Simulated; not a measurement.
## ZnCu2SnS4 (I-4): the HSE06 gap against the k mesh of the hybrid

Wanted: the cheapest k mesh of the hybrid that holds the HSE06 gap of ZnCu2SnS4 (I-4).

Program: an electronic-structure code. Level of theory: DFT, HSE06, plane waves, PAW; PAW set soft_1. Results are calculated unless marked as measured.

**1. The starting structure**

Symmetry: I-4, No. 82, tetragonal system. Conventional cell: a = 5.434 Å, b = 5.434 Å, c = 10.850 Å, α = 90.00°, β = 90.00°, γ = 90.00°. Zn has 4 S at 2.33 Å nearest. Nearest to Cu lie 4 S at 2.33 Å. Nearest to Sn lie 4 S at 2.41 Å. Nearest to S lie 1 Zn at 2.33 Å and 2 Cu at 2.33 Å and 1 Sn at 2.41 Å. Farther neighbours and most contacts between anions are not listed.

The cell and positions come from the Crystallography Open Database and are kept as given unless a step says otherwise.

**2. k mesh of the hybrid: 2×2×2**

Input file input.yaml:

```yaml
crystal:
  lattice:
    - [-2.7171, 2.7171, 5.4248]
    - [2.7171, -2.7171, 5.4248]
    - [2.7171, 2.7171, -5.4248]
  atoms:
    - { symbol: Zn, position: [0.25, 0.75, 0.5] }
    - { symbol: Cu, position: [0.0, 0.0, 0.0] }
    - { symbol: Cu, position: [0.75, 0.25, 0.5] }
    - { symbol: Sn, position: [0.5, 0.5, 0.0] }
    - { symbol: S, position: [0.37161, 0.88441, 0.9996] }
    - { symbol: S, position: [0.11559, 0.11519, 0.4872] }
    - { symbol: S, position: [0.88481, 0.37201, 0.0004] }
    - { symbol: S, position: [0.62799, 0.62839, 0.5128] }
kpoints:
  mp_grid: { grid: [2, 2, 2] }
  band_path:
    path:
      - [0.0, 0.0, 0.0]
      - [0.0, 0.0, 0.5]
      - [0.25, 0.25, 0.25]
      - [0.0, 0.5, 0.0]
      - [0.5, 0.5, -0.5]
      - [0.31271679, 0.68728321, -0.31271679]
      - [-0.31271679, 0.31271679, 0.31271679]
      - [-0.12543357, 0.12543357, 0.5]
    npoints: 1
hamiltonian:
  xc: hse06
  pseudopotentials: { kind: paw, paw: { folder: soft_1 } }
scf:
  occupations: { method: fixed }
  n_extra_bands: 6
output:
  eigenvalues: true
```

Run with:

```bash
dft run input.yaml --threads 3 --pin off --max-ram 92160MiB --backend cuda --events-out ev --progress --plain --runs-dir out --devices 1 --max-vram 13GiB
```

Numbers of over 12 decimals in the logs are rounded to 6 here.

Log:

```text
scf.n_extra_bands = 6 over 44 filled bands (N_el = 88.0): the run solves 50 bands
exact exchange: scf.exx.singularity resolves to wigner_seitz, which cuts the screened interaction at the faces of the exchange supercell's Wigner-Seitz cell, so that each pair interacts once, at the shortest of its separations (the periodic images that this leaves out come, for a point-like exchange hole, to about 0.002 eV on a filled level). The cut falls within the interaction's reach, and what an exchange supercel [...]
GPUs: using 1 of 1 available (devices: 1).
Engine: dft, x86_64-unknown-linux-gnu
Pseudopotentials: kind: paw
Pseudopotential: Zn, paw, valence charge 12, recommended cutoff 420 eV (normal), soft_1/Zn.paw
Pseudopotential: Cu, paw, valence charge 19, recommended cutoff 420 eV (normal), soft_1/Cu.paw
Pseudopotential: Sn, paw, valence charge 14, recommended cutoff 420 eV (normal), soft_1/Sn.paw
Pseudopotential: S, paw, valence charge 6, recommended cutoff 420 eV (normal), soft_1/S.paw
Functional definition: HSE06
  parameter a = 0.25
  parameter omega = 0.11/bohr
  exchange = pbe_x - a*pbe_x_sr(omega) + a*exact_x_sr(omega)
  correlation = pbe_c
davidson cushion auto → on  (no smearing: the cushion is to keep the highest requested band from converging to the state above it; pin scf.eigensolver.cushion to override)
concurrent solve slots: 2 of 3 are kept, ahead of what memory takes: no pass of the eigensolver takes more rounds on 2
device memory: the entry about to start is reckoned to put 2.4 GiB on a device that reports 39.6 GiB free (of which the cap on the GPU budget leaves the run 13.0 GiB)
GPU FFT provider: cuFFT
GPU libraries: cuBLAS 13.8.2, cuFFT 12.4.0, cuSOLVER 12.3.4
Crystal: 8 atoms, lattice volume = 160.197 Å³
Basis set: ecut = 420 eV, 3083 PW (Γ)
Bands: 50, of which v1, the nominal top of the filled ones, is band 44 counted from 1 (43 counted from 0)
Symmetry: 4 space group operations
Space group: I-4 (ITA 82), of the structure as read, at distance tolerance 5.4e-5 Å
k-points: 4 of 8
Non-local potential: Zn, projectors of the file, l = 0: 2, l = 1: 2, l = 2: 3, l = 3: 1
Non-local potential: Cu, projectors of the file, l = 0: 3, l = 1: 2, l = 2: 3, l = 3: 1
Non-local potential: Sn, projectors of the file, l = 0: 2, l = 1: 2, l = 2: 2, l = 3: 1
Non-local potential: S, projectors of the file, l = 0: 2, l = 1: 2, l = 2: 1
PAW form: soft (Blöchl's): semilocal exchange-correlation on the pseudo side does not see the compensation charge
PAW frozen core: Zn, regenerated for the run's functional, and the local potential with it (the file was generated under x = pbe(κ = 0.804, μ = 0.219515), c = pbe(β = 0.066725))
PAW frozen core: Cu, regenerated for the run's functional, and the local potential with it (the file was generated under x = pbe(κ = 0.804, μ = 0.219515), c = pbe(β = 0.066725))
PAW frozen core: Sn, regenerated for the run's functional, and the local potential with it (the file was generated under x = pbe(κ = 0.804, μ = 0.219515), c = pbe(β = 0.066725))
PAW frozen core: S, regenerated for the run's functional, and the local potential with it (the file was generated under x = pbe(κ = 0.804, μ = 0.219515), c = pbe(β = 0.066725))
PAW one-centre angular grid: Zn, 590 points (default); XC on 64 Gauss nodes
PAW one-centre angular grid: Cu, 590 points (default); XC on 64 Gauss nodes
PAW one-centre angular grid: Sn, 590 points (default); XC on 64 Gauss nodes
PAW one-centre angular grid: S, 110 points (default); XC on 64 Gauss nodes
Initial density: superposition of atomic densities (chi_scale 0.1, normalization cell, long waves kept (reshape's long-wave potential 0.01 eV rms))
Initial wavefunctions: pseudopotential atomic-orbital guess
GPU buffer pool allocated for 91125 grid points (all kernels)
GPU transforms: local potential and band sums: pruned to the plane-wave sphere, on 45×45×45
[...]
SCF iter   6: F=—  HF=-26210.388658 eV  |F-HF|=—  |Δ(HF+E_count)|=   6.48e-4  Δρ=4.64e-4  dr2=4.61e-4  ethr=6.54e-9  ⟨swp⟩=7.0  Hψ=980  notcnv=0
SCF iter   7: F=—  HF=-26210.390390 eV  |F-HF|=—  |Δ(HF+E_count)|=   1.73e-3  Δρ=8.49e-4  dr2=6.72e-4  ethr=6.54e-9  ⟨swp⟩=6.8  Hψ=960  notcnv=0  defer=3
SCF iter   8: F=—  HF=-26210.390269 eV  |F-HF|=—  |Δ(HF+E_count)|=   1.21e-4  Δρ=4.34e-4  dr2=2.18e-4  ethr=6.54e-9  ⟨swp⟩=5.0  Hψ=772  notcnv=0
SCF iter   9: F=-26210.390206 eV  HF=-26210.390232 eV  |F-HF|=2.57e-5  |Δ(HF+E_count)|=   3.70e-5  Δρ=1.61e-4  dr2=4.28e-5  ethr=6.54e-9  ⟨swp⟩=4.0  Hψ=674  notcnv=0
SCF 2 stopped early in 9 iterations: F = -26210.390206 eV  dr2 = 4.28e-5
hybrid outer 1: dexx = +5.968e-2 eV, tail = 3.83e-4 eV
GPU FFT provider: cuFFT
GPU libraries: cuBLAS 13.8.2, cuFFT 12.4.0, cuSOLVER 12.3.4
GPU buffer pool allocated for 91125 grid points (all kernels)
GPU transforms: local potential and band sums: pruned to the plane-wave sphere, on 45×45×45
Exchange kernel: α = 0.2500, screened, ω = 0.2079 Å⁻¹, Wigner–Seitz truncation, v(0) = 950.7758 eV·Å³, q-mesh 2×2×2, nearest image of the exchange supercell L = 10.87 Å, pair-density grid 24×24×24, without the augmentation charges, whose exchange is taken in its separable form by FFT convolution over the k-point mesh (sized by the pseudopotential files, 36×36×32 at the most), smooth part of the exact exchange by density-matrix convolution in up to 1.33 GiB of GPU memory as planned if the GPU has room (build and FFT work areas not counted)
Frozen-core exchange: fock
SCF iter   1: F=—  HF=-26210.387887 eV  |F-HF|=—  |Δ(HF+E_count)|=         —  Δρ=1.15e-4  dr2=1.66e-5  ethr=2.17e-6  ⟨swp⟩=3.2  Hψ=470  notcnv=0
preconditioner: auto → none  [insulator: Δε(μ)=1.508 eV  Ē_g=12.710 eV  n_scr=36 (ndim 8)  ℏωp=24.9 eV  f_vac=0.048]
SCF iter   2: F=—  HF=-26210.387888 eV  |F-HF|=—  |Δ(HF+E_count)|=   1.25e-6  Δρ=4.45e-5  dr2=2.93e-6  ethr=1.34e-8  ⟨swp⟩=4.2  Hψ=673  notcnv=0
SCF iter   3: F=—  HF=-26210.387895 eV  |F-HF|=—  |Δ(HF+E_count)|=   6.76e-6  Δρ=4.24e-5  dr2=1.84e-6  ethr=2.27e-9  ⟨swp⟩=5.0  Hψ=653  notcnv=0
iter 4 solved again at ethr=2.58e-11 eV; its pass at ethr=1.99e-9 eV (dr2=2.27e-8 eV) is discarded
SCF iter   4: F=-26210.387894 eV  HF=-26210.387894 eV  |F-HF|=3.16e-8  |Δ(HF+E_count)|=   4.11e-7  Δρ=5.65e-6  dr2=4.80e-8  ethr=2.58e-11  ⟨swp⟩=4.5  Hψ=1015  notcnv=0
SCF 3 converged in 4 iterations: F = -26210.387894 eV  dr2 = 4.80e-8
hybrid outer 2: dexx = +6.478e-6 eV, tail = 2.71e-7 eV, Δε = 7.21e-3 eV (about 2.44e-4 eV left of the loop's levels)
the search or the solves at the SCF's close seem to have found levels that the self-consistency loop had missed (the run counts 1). By its estimate they hold under 1e-12 electrons; where the run keeps them, the occupations were computed again with them
device memory: the entry about to start is reckoned to put 1.3 GiB on a device that reports 59.0 GiB free (of which the cap on the GPU budget leaves the run 13.0 GiB)
NSCF: frozen V_eff on 8 k-points
hybrid SCF converged: 2 outer / 13 inner (+10 warm-up), last move |dexx| = 6.48e-6 eV, tail = 2.71e-7 eV
Stability not checked: this state was not tested for a lower state beside it, because the functional holds exact exchange (a hybrid, or Hartree-Fock), whose exchange loop this test does not read (fock_operator; see scf.lower_state_search)
Free energy (F): -26210.387893 eV
Frozen-core exchange: fock
Harris-Foulkes:  -26210.387893 eV  (|F-HF|=3.16e-8)
Internal energy: -26210.387893 eV  (E = F + TS)
E sigma→0 (E₀):  -26210.387893 eV
Fermi energy:    7.172235 eV
--- Per-component energies (eV) ---
  E_band       = -1290.116433
  E_kinetic    = 1257.069192
  E_local      = -16330.819408  (includes V_loc(G=0)·N_el)
  E_nonlocal   = 2927.241882
  E_hartree    = 7024.504866
  E_xc         = -558.323686
  E_vxc        = -510.175609  (∫ρ·V_xc dr)
  E_exx        = -342.689384  (= α·E_x^exact, valence–valence)
  E_paw        = -12162.992413  (= ΣΔE_a)
  E_vpaw       = -1997.076211  (= ΣTr[D̂ρ^β])
  E_aug_tail   = 0.002054  (compensation charges beyond the density's cutoff)
  E_ewald      = -8024.456617
  E_core_change = 0.075621  (= ΣΔE_core)
  E_smearing   = -0.000000  (= −TS)
  E_closure    = 0.000000  (closes the sum)
  Σ components = -26210.387893   (vs F -26210.387893, Δ=3.64e-12)
--- Band table (eV) ---
  k-point 0: bands = [... 40 lower, 5.4321, 7.1096, 7.1096, 7.1722, 8.6814, 10.2672, 11.3748, 12.1848, ... 2 higher]
  k-point 1: bands = [... 40 lower, 6.2738, 6.3836, 6.5940, 6.6914, 9.1750, 10.8294, 11.6628, 12.6132, ... 2 higher]
  k-point 2: bands = [... 40 lower, 5.8069, 5.9113, 5.9764, 6.6041, 10.1723, 11.5471, 11.7257, 12.6615, ... 2 higher]
  k-point 3: bands = [... 40 lower, 5.9070, 5.9070, 6.1818, 6.1818, 9.7804, 10.2935, 10.2935, 10.7880, ... 2 higher]
```

The job ended after 19 s (1 × NVIDIA H100 80GB HBM3 (shared by 6 runs) with 3 threads of AMD EPYC 7R13 (Zen 3), shared host; peak memory 1.2 GiB; 22 s of CPU time).

In the SCF lines HF is the Harris–Foulkes energy and dr2 the Hartree energy of the density residual, in eV; the loop may stop once dr2 is under the threshold and the program's other checks hold. Hψ counts applications of the Hamiltonian.

Numbers from this step:

- gap: 1.509 eV
- valence top at: Γ
- conduction bottom at: Γ
- least direct gap: 1.509 eV
- exact-exchange fraction: 0.25

The gap is direct, at Γ.

**3. k mesh of the hybrid: 4×4×4**

Changes to input.yaml since step 2:

```diff
@@ -15,3 +15,3 @@
 kpoints:
-  mp_grid: { grid: [2, 2, 2] }
+  mp_grid: { grid: [4, 4, 4] }
   band_path:
```

Log:

```text
[...]
GPUs: using 1 of 1 available (devices: 1).
[...]
GPU FFT provider: cuFFT
GPU libraries: cuBLAS 13.8.2, cuFFT 12.4.0, cuSOLVER 12.3.4
Crystal: 8 atoms, lattice volume = 160.197 Å³
Basis set: ecut = 420 eV, 3083 PW (Γ)
Bands: 50, of which v1, the nominal top of the filled ones, is band 44 counted from 1 (43 counted from 0)
[... 1 set-up line as in the run before ...]
[...]
k-points: 14 of 64 (time reversal used)
[...]
Fermi energy:    7.169637 eV
[...]
--- Band table (eV; the first three rows and the last of 14) ---
  k-point 0: bands = [... 40 lower, 5.4212, 7.1064, 7.1064, 7.1696, 8.6486, 10.2564, 11.3628, 12.1819, ... 2 higher]
  k-point 1: bands = [... 40 lower, 5.7958, 5.9135, 6.5165, 6.9443, 9.6689, 11.3088, 11.7579, 12.0146, ... 2 higher]
  k-point 2: bands = [... 40 lower, 6.2690, 6.3767, 6.5883, 6.6858, 9.1534, 10.8158, 11.6497, 12.6103, ... 2 higher]
  k-point 13: bands = [... 40 lower, 5.9018, 5.9018, 6.1767, 6.1767, 9.7721, 10.2868, 10.2868, 10.7737, ... 2 higher]
[key lines of the parts left out:]
Free energy (F): -26210.512964 eV
```

Wall time 58 s (1 × NVIDIA H100 80GB HBM3 (shared by 6 runs) with 3 threads); peak memory 1.5 GiB.

Numbers from this step:

| Quantity | Value |
| --- | --- |
| gap | 1.479 eV |
| valence top at | Γ |
| conduction bottom at | Γ |
| least direct gap | 1.479 eV |

The gap is 1.479 eV, −0.030 eV from the run before at this level.

**4. k mesh of the hybrid: 6×6×6**

Changes to input.yaml since step 3:

```diff
@@ -15,3 +15,3 @@
 kpoints:
-  mp_grid: { grid: [4, 4, 4] }
+  mp_grid: { grid: [6, 6, 6] }
   band_path:
```

Log:

```text
[...]
GPUs: using 1 of 1 available (devices: 1).
[...]
GPU FFT provider: cuFFT
GPU libraries: cuBLAS 13.8.2, cuFFT 12.4.0, cuSOLVER 12.3.4
Crystal: 8 atoms, lattice volume = 160.197 Å³
Basis set: ecut = 420 eV, 3083 PW (Γ)
Bands: 50, of which v1, the nominal top of the filled ones, is band 44 counted from 1 (43 counted from 0)
[... 1 set-up line as in the run before ...]
[...]
k-points: 36 of 216 (time reversal used)
[...]
Fermi energy:    7.169693 eV
[...]
--- Band table (eV; the first three rows and the last of 36) ---
  k-point 0: bands = [... 40 lower, 5.4204, 7.1062, 7.1062, 7.1697, 8.6469, 10.2560, 11.3624, 12.1817, ... 2 higher]
  k-point 1: bands = [... 40 lower, 5.6531, 6.2409, 6.8159, 7.0333, 9.4033, 10.8810, 11.7778, 12.0735, ... 2 higher]
  k-point 2: bands = [... 40 lower, 5.8313, 5.9878, 6.4222, 6.8341, 9.6364, 11.4560, 11.5500, 12.1807, ... 2 higher]
  k-point 35: bands = [... 40 lower, 5.9014, 5.9014, 6.1763, 6.1763, 9.7716, 10.2866, 10.2866, 10.7734, ... 2 higher]
[key lines of the parts left out:]
Free energy (F): -26210.514900 eV
```

Run time: 1.8 min. Hardware: 1 × NVIDIA H100 80GB HBM3 (shared by 6 runs) with 3 threads; peak memory 2.4 GiB; 3.7 min of CPU time.

Numbers from this step:

* gap: 1.477 eV
* valence top at: Γ
* conduction bottom at: Γ
* least direct gap: 1.477 eV

The gap is 1.477 eV, −0.002 eV from the run before at this level.

**5. The series**

Differences are against the last row; a negative gap means that bands overlap, and a run with a band path holds that path's time. Times are wall times on 1 × NVIDIA H100 80GB HBM3 (shared by 6 runs) with 3 threads of AMD EPYC 7R13 (Zen 3), shared host, good to a factor of about two.

| k mesh of the hybrid | gap (eV) | direct gap (eV) | gap error (eV) | energy error (meV/atom) | irreducible k | time |
| --- | --- | --- | --- | --- | --- | --- |
| 2×2×2 | 1.509 | 1.509 | +0.032 | +15.9 | 4 | 19 s |
| 4×4×4 | 1.479 | 1.479 | +0.002 | +0.2 | 14 | 58 s |
| 6×6×6 | 1.477 | 1.477 | +0.000 | +0.0 | 36 | 1.8 min |

**6. What came out**

| Property | Result |
| --- | --- |
| 2×2×2 | 1.509 eV |
| 4×4×4 | 1.479 eV |
| 6×6×6 | 1.477 eV |

What this shows: The gap holds to 0.02 eV from 4×4×4 on. At 2×2×2 the gap is off by +0.032 eV and the energy by +16 meV/atom. The gap is read over the mesh and added points near the edges, so meshes differ mainly through the density and, for a hybrid, the exchange operator. The runs have no spin polarisation. For a closed low-spin shell that is the natural state; where a d or f shell is open it is a constraint, and the gap is then not the crystal's own.

[Paths, hosts, dates, memory and timing lines, banners, echoed tables and standing remarks are left out of the program output.]

[Logs are printed without paths, hosts, clocks, repeated set-up lines and the standing remarks that a program may print on its own settings, such as how far it seeks lower states.]

[Runs of the session that timed out or met a known fault of the program may be left out.]

[Cells called generated may have been cut or substituted from an entry of the Crystallography Open Database or the Materials Project.]

[Hosts, paths, dates, database ids (printed as entryN), source tags and the programs' standing remarks are cut or masked in the printed files.]
